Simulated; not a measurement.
**SiC (P6_3mc): Br_C, q = +1**

One charge state (+1) of a substitutional impurity in SiC (P6_3mc), run in a cell of 108 host atoms with 1 C taken out and 1 Br put in.

Main program and level: unnamed code; plane-wave PAW DFT, r2SCAN; relaxation and single points of a defect supercell at fixed charge in a uniform background.

## (1) Set-up

The cell holds 108 atoms: 54 Si, 53 C and 1 Br. Cell: a = 9.236 Å, b = 9.236 Å, c = 15.108 Å, α = 90.0°, β = 90.0°, γ = 120.0°. It derives from SiC (space group P6_3mc). Nearest the centre at fractional (0.556, 0.444, 0.542): Br59 at 0.00 Å, Si89 at 1.89 Å, Si53 at 1.89 Å, Si101 at 1.89 Å, Si51 at 1.89 Å, C23 at 3.08 Å, C47 at 3.08 Å, C11 at 3.08 Å. The cell carries charge +1.

Known beforehand: the electronic dielectric constant, (7.09, 7.09, 7.35), and the static one, (10.43, 10.43, 10.95), computed on the host (DFPT, PBEsol, on the r2SCAN cell), and a cell off the functional's own equilibrium shifts the ionic part.

The cell's shortest repeat is 9.2 Å.

## (2) Geometry, r2SCAN

Random displacements of about 0.05 Å break the site symmetry at the start, so that the relaxation can reach a distorted minimum if there is one. Forces are taken at one point at (¼, ¼, ¼). The cell holds 1 electron fewer than the neutral one, with a uniform background that keeps it neutral on the whole.

The input, qp1.relax/input.yaml:

```yaml
crystal:
  lattice:
    - [9.23599493, 0.0, 0.0]
    - [-4.61799746, 7.99860624, 0.0]
    - [0.0, 0.0, 15.1078644]
  atoms:
    - { symbol: Si, position: [0.11111111, 0.22222222, 0.8329854] }
    - { symbol: Si, position: [0.22222222, 0.11111111, 0.3329854] }
    - { symbol: Si, position: [0.22222222, 0.11111111, 0.66650102] }
[... 1 atom line left out ...]
    - { symbol: Si, position: [0.0, 0.0, 0.49972248] }
[... 3 atom lines left out ...]
    - { symbol: C, position: [0.11111111, 0.22222222, 0.70799668] }
[... 1 atom line left out ...]
    - { symbol: C, position: [0.22222222, 0.11111111, 0.54152848] }
[... 2 atom lines left out ...]
    - { symbol: Si, position: [0.22222222, 0.44444444, 0.3329854] }
    - { symbol: Si, position: [0.22222222, 0.44444444, 0.66650102] }
[... 1 atom line left out ...]
    - { symbol: Si, position: [0.0, 0.33333333, 0.49972248] }
[... 5 atom lines left out ...]
    - { symbol: C, position: [0.22222222, 0.44444444, 0.54152848] }
[... 5 atom lines left out ...]
    - { symbol: Si, position: [0.0, 0.66666667, 0.49972248] }
[... 2 atom lines left out ...]
    - { symbol: C, position: [0.0, 0.66666667, 0.37436694] }
[... 4 atom lines left out ...]
    - { symbol: Si, position: [0.44444444, 0.22222222, 0.8329854] }
    - { symbol: Si, position: [0.55555556, 0.11111111, 0.3329854] }
    - { symbol: Si, position: [0.55555556, 0.11111111, 0.66650102] }
[... 1 atom line left out ...]
    - { symbol: Si, position: [0.33333333, 0.0, 0.49972248] }
[... 2 atom lines left out ...]
    - { symbol: C, position: [0.33333333, 0.0, 0.37436694] }
    - { symbol: C, position: [0.44444444, 0.22222222, 0.70799668] }
[... 1 atom line left out ...]
    - { symbol: C, position: [0.55555556, 0.11111111, 0.54152848] }
[... 1 atom line left out ...]
    - { symbol: Si, position: [0.44444444, 0.55555556, 0.8329854] }
    - { symbol: Si, position: [0.55555556, 0.44444444, 0.3329854] }
    - { symbol: Si, position: [0.55555556, 0.44444444, 0.66650102] }
[... 1 atom line left out ...]
    - { symbol: Si, position: [0.33333333, 0.33333333, 0.49972248] }
[... 2 atom lines left out ...]
    - { symbol: C, position: [0.33333333, 0.33333333, 0.37436694] }
    - { symbol: C, position: [0.44444444, 0.55555556, 0.70799668] }
[... 1 atom line left out ...]
    - { symbol: Br, position: [0.55555556, 0.44444444, 0.54152848] }
[... 2 atom lines left out ...]
    - { symbol: Si, position: [0.55555556, 0.77777778, 0.3329854] }
    - { symbol: Si, position: [0.55555556, 0.77777778, 0.66650102] }
[... 1 atom line left out ...]
    - { symbol: Si, position: [0.33333333, 0.66666667, 0.49972248] }
[... 2 atom lines left out ...]
    - { symbol: C, position: [0.33333333, 0.66666667, 0.37436694] }
[... 2 atom lines left out ...]
    - { symbol: C, position: [0.55555556, 0.77777778, 0.54152848] }
[... 5 atom lines left out ...]
    - { symbol: Si, position: [0.66666667, 0.0, 0.49972248] }
[... 3 atom lines left out ...]
    - { symbol: C, position: [0.77777778, 0.22222222, 0.70799668] }
[... 3 atom lines left out ...]
    - { symbol: Si, position: [0.77777778, 0.55555556, 0.8329854] }
    - { symbol: Si, position: [0.88888889, 0.44444444, 0.3329854] }
    - { symbol: Si, position: [0.88888889, 0.44444444, 0.66650102] }
[... 1 atom line left out ...]
    - { symbol: Si, position: [0.66666667, 0.33333333, 0.49972248] }
[... 2 atom lines left out ...]
    - { symbol: C, position: [0.66666667, 0.33333333, 0.37436694] }
    - { symbol: C, position: [0.77777778, 0.55555556, 0.70799668] }
[... 1 atom line left out ...]
    - { symbol: C, position: [0.88888889, 0.44444444, 0.54152848] }
[... 2 atom lines left out ...]
    - { symbol: Si, position: [0.88888889, 0.77777778, 0.3329854] }
    - { symbol: Si, position: [0.88888889, 0.77777778, 0.66650102] }
[... 1 atom line left out ...]
    - { symbol: Si, position: [0.66666667, 0.66666667, 0.49972248] }
[... 2 atom lines left out ...]
    - { symbol: C, position: [0.66666667, 0.66666667, 0.37436694] }
    - { symbol: C, position: [0.77777778, 0.88888889, 0.70799668] }
[... 1 atom line left out ...]
    - { symbol: C, position: [0.88888889, 0.77777778, 0.54152848] }
    - { symbol: C, position: [0.77777778, 0.88888889, 0.04152848] }
  host:
    repeats: [3, 3, 1]
    atoms:
      - { symbol: Si, position: [0.33333333, 0.66666667, 0.8329854] }
      - { symbol: Si, position: [0.66666667, 0.33333333, 0.3329854] }
      # ... 10 more atoms of the perfect host
total_charge: 1
basis:
  ecutwfc: 500
  xc_grid: 2
hamiltonian:
  xc: r2scan
  pseudopotentials: { kind: paw, paw: { folder: soft_1 } }
kpoints:
  mp_grid: { grid: [1, 1, 1], shift: [0.25, 0.25, 0.25] }
scf:
  occupations: { method: fixed }
  max_iter: 60
output:
  forces: true
  charged_corrections:
    epsilon: [7.09, 7.09, 7.35]
    static_epsilon: [10.43, 10.43, 10.95]
    defect_position: [0.555556, 0.444444, 0.541528]
relax:
  f_tol: 0.02
  max_steps: 80
  random_displacement: { amplitude: 0.05, seed: 746 }
checkpoint:
  write: "../qp1.relax.run"
  compress: false
  write_wavefunctions: true
  write_every: 100000
```

Started as:

```sh
> dft run input.yaml --threads 8 --pin off --max-ram 15073MiB --backend cpu --events-out ev --progress --plain --runs-dir out
```

Numbers of over 12 decimals in the logs are rounded to 6 here.

The program printed:

```text
[... repeated set-up lines and file paths are left out, and long positions are rounded to six places ...]
Engine: dft, aarch64-unknown-linux-gnu
Pseudopotentials: kind: paw
Pseudopotential: Si, paw, valence charge 4, recommended cutoff 500 eV (meta_gga), soft_1/Si.paw
Pseudopotential: C, paw, valence charge 4, recommended cutoff 500 eV (meta_gga), soft_1/C.paw
Pseudopotential: Br, paw, valence charge 7, recommended cutoff 500 eV (meta_gga), soft_1/Br.paw
Functional definition: r2SCAN
  parameter k0 = 0.174
  parameter k1 = 0.065
  parameter a1 = 4.9479
  exchange = r2scan_x(k0 = k0, k1 = k1, a1 = a1)
  correlation = r2scan_c
Crystal: 108 atoms, lattice volume = 1116.095 Å³
Basis set: ecut = 500 eV, 28399 PW (Γ), exchange–correlation on 144×144×240 points (8 copies of the dense FFT grid, shifted against one another)
Bands: 325, of which v1, the nominal top of the filled ones, is band 217 counted from 1 (216 counted from 0)
Symmetry: 1 space group operations
k-points: 1
Non-local potential: Si, projectors of the file, l = 0: 2, l = 1: 2, l = 2: 1
Non-local potential: C, projectors of the file, l = 0: 2, l = 1: 2, l = 2: 1
Non-local potential: Br, projectors of the file, l = 0: 2, l = 1: 2, l = 2: 2
PAW form: soft (Blöchl's): semilocal exchange-correlation on the pseudo side does not see the compensation charge
PAW frozen core: Si, regenerated for the run's functional (the file was generated under x = pbe(κ = 0.804, μ = 0.219515), c = pbe(β = 0.066725))
PAW frozen core: C, regenerated for the run's functional (the file was generated under x = pbe(κ = 0.804, μ = 0.219515), c = pbe(β = 0.066725))
PAW frozen core: Br, regenerated for the run's functional (the file was generated under x = pbe(κ = 0.804, μ = 0.219515), c = pbe(β = 0.066725))
PAW one-centre angular grid: Si, 302 points (default); XC on 160 Gauss nodes
PAW one-centre angular grid: C, 302 points (default); XC on 219 of its mesh's 2255 points in the sphere
PAW one-centre angular grid: Br, 302 points (default); XC on 160 Gauss nodes
Initial density: superposition of atomic densities (chi_scale 0.1, normalization cell, long waves kept (reshape's long-wave potential 0.29 eV rms))
Initial wavefunctions: pseudopotential atomic-orbital guess
Functional: x = r2scan, c = r2scan; τ floored in thin density (d = 2e-4 eV/Å³)
SCF iter   1: F=—  HF=-50733.967474 eV  |F-HF|=—  |Δ(HF+E_count)|=         —  Δρ=1.35e-1  dr2=2.96e2  dr2_τ=2.77e1  ethr=3.10e-3  ⟨swp⟩=5.0  Hψ=1111  notcnv=0  defer=104
preconditioner: auto → Resta (q_TF=auto, 2.331 Å⁻¹)  ε∞=3.9  [insulator: Δε(μ)=0.053 eV  Ē_g=13.716 eV  n_scr=244 (ndim 8)  ℏωp=23.2 eV  f_vac=0.000  ε∞_Penn≈3.9]
SCF iter   2: F=—  HF=-50664.244571 eV  |F-HF|=—  |Δ(HF+E_count)|=    6.97e1  Δρ=4.93e-2  dr2=2.71e1  dr2_τ=3.15e0  ethr=3.10e-3  ⟨swp⟩=5.0  Hψ=706  notcnv=0  defer=104
SCF iter   3: F=—  HF=-50665.041555 eV  |F-HF|=—  |Δ(HF+E_count)|=   7.97e-1  Δρ=2.07e-2  dr2=3.28e0  dr2_τ=8.36e-2  ethr=3.10e-3  ⟨swp⟩=3.0  Hψ=522  notcnv=0  defer=104
SCF iter   4: F=—  HF=-50665.694571 eV  |F-HF|=—  |Δ(HF+E_count)|=   6.53e-1  Δρ=4.57e-3  dr2=2.92e-1  dr2_τ=1.64e-2  ethr=7.56e-4  ⟨swp⟩=4.0  Hψ=559  notcnv=0  defer=105
SCF iter   5: F=—  HF=-50665.716641 eV  |F-HF|=—  |Δ(HF+E_count)|=   2.21e-2  Δρ=9.38e-4  dr2=1.07e-2  dr2_τ=7.65e-4  ethr=6.72e-5  ⟨swp⟩=5.0  Hψ=521  notcnv=0  defer=106
SCF iter   6: F=—  HF=-50665.718427 eV  |F-HF|=—  |Δ(HF+E_count)|=   1.79e-3  Δρ=4.76e-4  dr2=3.10e-3  dr2_τ=1.66e-4  ethr=2.47e-6  ⟨swp⟩=3.0  Hψ=447  notcnv=0  defer=106
SCF iter   7: F=—  HF=-50665.717996 eV  |F-HF|=—  |Δ(HF+E_count)|=   4.32e-4  Δρ=1.37e-4  dr2=2.40e-4  dr2_τ=2.14e-5  ethr=7.13e-7  ⟨swp⟩=2.0  Hψ=542  notcnv=0  defer=106
SCF iter   8: F=—  HF=-50665.718010 eV  |F-HF|=—  |Δ(HF+E_count)|=   1.40e-5  Δρ=3.27e-5  dr2=1.28e-5  dr2_τ=9.11e-7  ethr=5.52e-8  ⟨swp⟩=2.0  Hψ=347  notcnv=0  defer=106
SCF iter   9: F=-50665.718014 eV  HF=-50665.718014 eV  |F-HF|=7.00e-8  |Δ(HF+E_count)|=   4.60e-6  Δρ=8.60e-6  dr2=1.03e-6  dr2_τ=6.52e-8  ethr=2.30e-9  ⟨swp⟩=6.0  Hψ=982  notcnv=0
SCF 1 converged in 9 iterations: F = -50665.718014 eV  dr2 = 1.03e-6
  greatest PAW one-centre occupation: 0.950 electrons in one spin orbital (limit 2), on the Br atom at site 58 (counted from 0), in its partial waves of l = 0
relax step   1: F+E_penalty+E_count = -50665.71801410 eV  Δ(F+E_penalty+E_count) = +0.000e0 eV  max|allowed force component| = 1.730e1 eV/Å  Δτ_max = 0.0000 Å  (9 SCF iters, dr2 threshold 1.00e-5 eV, accepted)
[... the SCF cycles and remarks between the steps are left out from here to the last step ...]
relax step   2: F+E_penalty+E_count = -50675.10791969 eV  Δ(F+E_penalty+E_count) = -9.390e0 eV  max|allowed force component| = 6.925e0 eV/Å  Δτ_max = 0.1949 Å  (6 SCF iters, dr2 threshold 1.00e-4 eV, accepted)
relax step   3: F+E_penalty+E_count = -50680.16314331 eV  Δ(F+E_penalty+E_count) = -5.055e0 eV  max|allowed force component| = 3.013e0 eV/Å  Δτ_max = 0.1971 Å  (6 SCF iters, dr2 threshold 1.00e-4 eV, accepted)
relax step   4: F+E_penalty+E_count = -50680.91900499 eV  Δ(F+E_penalty+E_count) = -7.559e-1 eV  max|allowed force component| = 9.687e-1 eV/Å  Δτ_max = 0.1693 Å  (6 SCF iters, dr2 threshold 1.00e-4 eV, accepted)
relax step   5: F+E_penalty+E_count = -50681.06606606 eV  Δ(F+E_penalty+E_count) = -1.471e-1 eV  max|allowed force component| = 2.187e-1 eV/Å  Δτ_max = 0.0333 Å  (5 SCF iters, dr2 threshold 9.70e-5 eV, accepted)
relax step   6: F+E_penalty+E_count = -50681.07530055 eV  Δ(F+E_penalty+E_count) = -9.234e-3 eV  max|allowed force component| = 1.117e-1 eV/Å  Δτ_max = 0.0113 Å  (5 SCF iters, dr2 threshold 2.99e-6 eV, accepted)
relax step   7: F+E_penalty+E_count = -50681.07815158 eV  Δ(F+E_penalty+E_count) = -2.851e-3 eV  max|allowed force component| = 6.137e-2 eV/Å  Δτ_max = 0.0123 Å  (5 SCF iters, dr2 threshold 7.79e-7 eV, accepted)
relax step   8: F+E_penalty+E_count = -50681.07864250 eV  Δ(F+E_penalty+E_count) = -4.909e-4 eV  max|allowed force component| = 1.383e-2 eV/Å  Δτ_max = 0.0060 Å  (4 SCF iters, dr2 threshold 9.82e-7 eV, accepted)
iter 1 solved again at ethr=1.31e-10 eV; its pass at ethr=3.10e-3 eV (dr2=5.68e-7 eV) is discarded
SCF iter   1: F=—  HF=-50681.078643 eV  |F-HF|=—  |Δ(HF+E_count)|=         —  Δρ=5.93e-6  dr2=5.68e-7  dr2_τ=1.30e-8  ethr=1.31e-10  ⟨swp⟩=1.0  Hψ=732  notcnv=0  defer=105
SCF iter   2: F=—  HF=-50681.078643 eV  |F-HF|=—  |Δ(HF+E_count)|=   7.92e-8  Δρ=3.68e-6  dr2=1.47e-7  dr2_τ=2.09e-9  ethr=1.31e-10  ⟨swp⟩=3.0  Hψ=385  notcnv=0  defer=105
SCF iter   3: F=-50681.078643 eV  HF=-50681.078643 eV  |F-HF|=3.78e-9  |Δ(HF+E_count)|=   7.39e-8  Δρ=1.71e-6  dr2=4.44e-8  dr2_τ=4.87e-10  ethr=2.30e-11  ⟨swp⟩=4.0  Hψ=926  notcnv=0
SCF 9 converged in 3 iterations: F = -50681.078643 eV  dr2 = 4.44e-8
relax step   9: F+E_penalty+E_count = -50681.07864273 eV  Δ(F+E_penalty+E_count) = -2.316e-7 eV  max|allowed force component| = 1.392e-2 eV/Å  Δτ_max = 0.0000 Å  (3 SCF iters, accepted)
NSCF: frozen V_eff on 1 k-points
the band table was solved once a step of the walk had ended and its energy, with any forces and stress, was formed, with the checks that follow a solve (1758 applications of the Hamiltonian). They found nothing against the state; [...]
iter 1 solved again at ethr=1.02e-11 eV; its pass at ethr=3.10e-3 eV (dr2=4.44e-8 eV) is discarded
SCF iter   1: F=—  HF=-50681.078643 eV  |F-HF|=—  |Δ(HF+E_count)|=         —  Δρ=1.71e-6  dr2=4.44e-8  dr2_τ=4.88e-10  ethr=1.02e-11  ⟨swp⟩=1.0  Hψ=903  notcnv=0
SCF iter   2: F=-50681.078643 eV  HF=-50681.078643 eV  |F-HF|=7.50e-9  |Δ(HF+E_count)|=   1.14e-8  Δρ=1.11e-6  dr2=1.39e-8  dr2_τ=1.68e-10  ethr=1.02e-11  ⟨swp⟩=4.0  Hψ=710  notcnv=0
SCF 10 converged in 2 iterations: F = -50681.078643 eV  dr2 = 1.39e-8
NSCF: frozen V_eff on 1 k-points
the band table was solved once a step of the walk had ended and its energy, with any forces and stress, was formed, with the checks that follow a solve (1060 applications of the Hamiltonian). They found nothing against the state; [...]
SCF converged after 2 iterations
Free energy (F): -50681.078643 eV
Harris-Foulkes:  -50681.078643 eV  (|F-HF|=7.50e-9)
Internal energy: -50681.078643 eV  (E = F + TS)
E sigma→0 (E₀):  -50681.078643 eV
Fermi energy:    11.499691 eV
--- Per-component energies (eV) ---
  E_band       = 1408.152920
  E_kinetic    = 7265.161155
  E_local      = -5120.940971  (includes V_loc(G=0)·N_el)
  E_nonlocal   = 2411.127110
  E_hartree    = 1736.593774
  E_xc         = -5614.079271
  E_vxc        = -6416.827481  (∫ρ·V_xc dr)
  E_paw        = -35709.966403  (= ΣΔE_a)
  E_vpaw       = -502.075043  (= ΣTr[D̂ρ^β])
  E_aug_tail   = 0.000795  (compensation charges beyond the density's cutoff)
  E_vtau       = 298.519785  (kinetic-family band-sum trace: ∫τ·v_τ [+ j·A + Jᵃ·Aᵃ] dr)
  E_ewald      = -15643.376236
  E_core_change = -5.598597  (= ΣΔE_core)
  E_smearing   = -0.000000  (= −TS)
  E_closure    = -0.000000  (closes the sum)
  E_deformation_potential = 18.219463  (in the stress; not in F)
  Σ components = -50681.078643   (vs F -50681.078643, Δ=0.00e0)
--- Forces (eV/Å), atoms counted from 1 ---
  atom   1  Si    -0.00581914     0.00404489    -0.00126785
  atom   2  Si    -0.00311365    -0.00446340    -0.00016842
  [... 8 atoms left out ...]
  atom  11  C     -0.00087215     0.00031892     0.00517817
  [... 11 atoms left out ...]
  atom  23  C      0.00860470     0.00240958     0.00309495
  [... 23 atoms left out ...]
  atom  47  C      0.00473094    -0.00201443    -0.00564161
  [... 3 atoms left out ...]
  atom  51  Si     0.00415986    -0.00085817    -0.01326541
  [... 1 atom left out ...]
  atom  53  Si    -0.00838509     0.00056669    -0.01356198
  [... 5 atoms left out ...]
  atom  59  Br     0.00711264    -0.00382261     0.00681489
  [... 11 atoms left out ...]
  atom  71  C      0.00971240    -0.00661371     0.00213981
  [... 17 atoms left out ...]
  atom  89  Si    -0.01390954     0.00402897     0.01171810
  [... 11 atoms left out ...]
  atom 101  Si    -0.01199420     0.00297013    -0.00792846
  [... 5 atoms left out ...]
  atom 107  C      0.00296024    -0.00139141     0.00054560
  [... 1 atom left out ...]
  max |Σ_I F_I| component: 2.55e-2 eV/Å
--- Charged-cell corrections in eV (Makov–Payne, q = +1.000 e, ε = [10.430, 10.430, 10.950]) ---
  F (periodic)     = -50681.078643  (uncorrected; the corrections below are reported, never added to it)
  E_corr1          = +0.166523  (monopole, q²α_M/2ε̄L, of the cell on which ε is isotropic)
  F Makov-Payne    = -50680.912120  (F + E_corr1; no measured alignment; for a localised charge, not one spread in a band: unchecked)
  no potential alignment in this run, which stands beside a crystal: run the host's input off dft write-host-input, and read the two finished runs by dft place-levels (neither reads a slab, a wire or a sheet, whose cell leaves a vacuum)
--- Band table (eV) ---
  k-point 0: bands = ["-9.1947", "-6.3378", "-6.0570", "-5.9242", [... 317 left out ...] "18.2323", "18.2682", "18.3117", "18.3284"]
--- Relaxed structure (9 steps of the walk, 9 accepted, 0 SCFs on fresh bases) ---
  F+E_penalty+E_count = -50681.07864273 eV   max|allowed force component| = 1.392e-2 eV/Å
  atoms:
    - { symbol: Si, position: [0.111882, 0.220624, 0.833497] }
    - { symbol: Si, position: [0.220160, 0.108922, 0.329154] }
    [... 8 atoms left out ...]
    - { symbol: C, position: [0.219639, 0.104957, 0.542963] }
    [... 11 atoms left out ...]
    - { symbol: C, position: [0.220245, 0.445629, 0.542259] }
    [... 23 atoms left out ...]
    - { symbol: C, position: [0.553711, 0.108049, 0.541533] }
    [... 3 atoms left out ...]
    - { symbol: Si, position: [0.556558, 0.443265, 0.702769] }
    [... 1 atom left out ...]
    - { symbol: Si, position: [0.275123, 0.303083, 0.488473] }
    [... 5 atoms left out ...]
    - { symbol: Br, position: [0.553387, 0.447487, 0.543211] }
    [... 11 atoms left out ...]
    - { symbol: C, position: [0.553999, 0.779628, 0.542402] }
    [... 17 atoms left out ...]
    - { symbol: Si, position: [0.689110, 0.310430, 0.490250] }
    [... 11 atoms left out ...]
    - { symbol: Si, position: [0.697963, 0.726948, 0.488152] }
    [... 5 atoms left out ...]
    - { symbol: C, position: [0.895077, 0.780024, 0.543234] }
    [... 1 atom left out ...]
```

The job ended after 2.8 min (8 threads of Arm Neoverse V1, shared host; peak memory 3.2 GiB).

The steps of the relaxation:

```csv
step,energy less that of the first step (eV),largest force component (eV/Å)
1,0.0000,17.3041
2,-9.3899,6.9251
3,-14.4451,3.0134
4,-15.2010,0.9687
5,-15.3481,0.2187
6,-15.3573,0.1116
7,-15.3601,0.0614
8,-15.3606,0.0138
9,-15.3606,0.0139
```

The atoms that moved most (Å, from the sites as typed, ahead of the random displacement, the mean shift of all atoms taken out):

```csv
atom,dx,dy,dz,length
Si51,0.012,-0.007,0.551,0.551
Si101,0.007,0.485,-0.172,0.514
Si53,-0.401,-0.239,-0.167,0.496
Si89,0.310,-0.181,-0.141,0.385
C93,0.045,0.018,0.045,0.066
C45,0.006,-0.048,0.045,0.066
C104,-0.011,0.037,-0.051,0.064
C56,-0.037,-0.007,-0.050,0.063
```

The largest force component ends at 0.0139 eV/Å, within the tolerance of 0.02 eV/Å. The energy fell by 15.36 eV, counted from the randomly displaced start.

Neighbours of Br59 at the end:

```csv
atom,distance (Å)
Si89,2.324
Si53,2.375
Si101,2.385
Si51,2.411
C71,3.065
C23,3.068
C57,3.083
C107,3.114
C11,3.124
C95,3.131
C93,3.133
C47,3.137
C45,3.137
C104,3.159
C56,3.162
C92,3.172
```

(Continued in part 2 of 2.)

[Logs are printed without paths, hosts, clocks, repeated set-up lines and the standing remarks that a program may print on its own settings, such as how far it seeks lower states.]

[Hosts, paths, dates, database ids (printed as entryN), source tags and the programs' standing remarks are cut or masked in the printed files.]

[A defect's name tells the site on which it was built; relaxed atoms can leave that site.]

[For some hosts the program warned that the k-mesh of the response run may be too coarse for force constants and the static dielectric constant; such warnings are not shown here.]
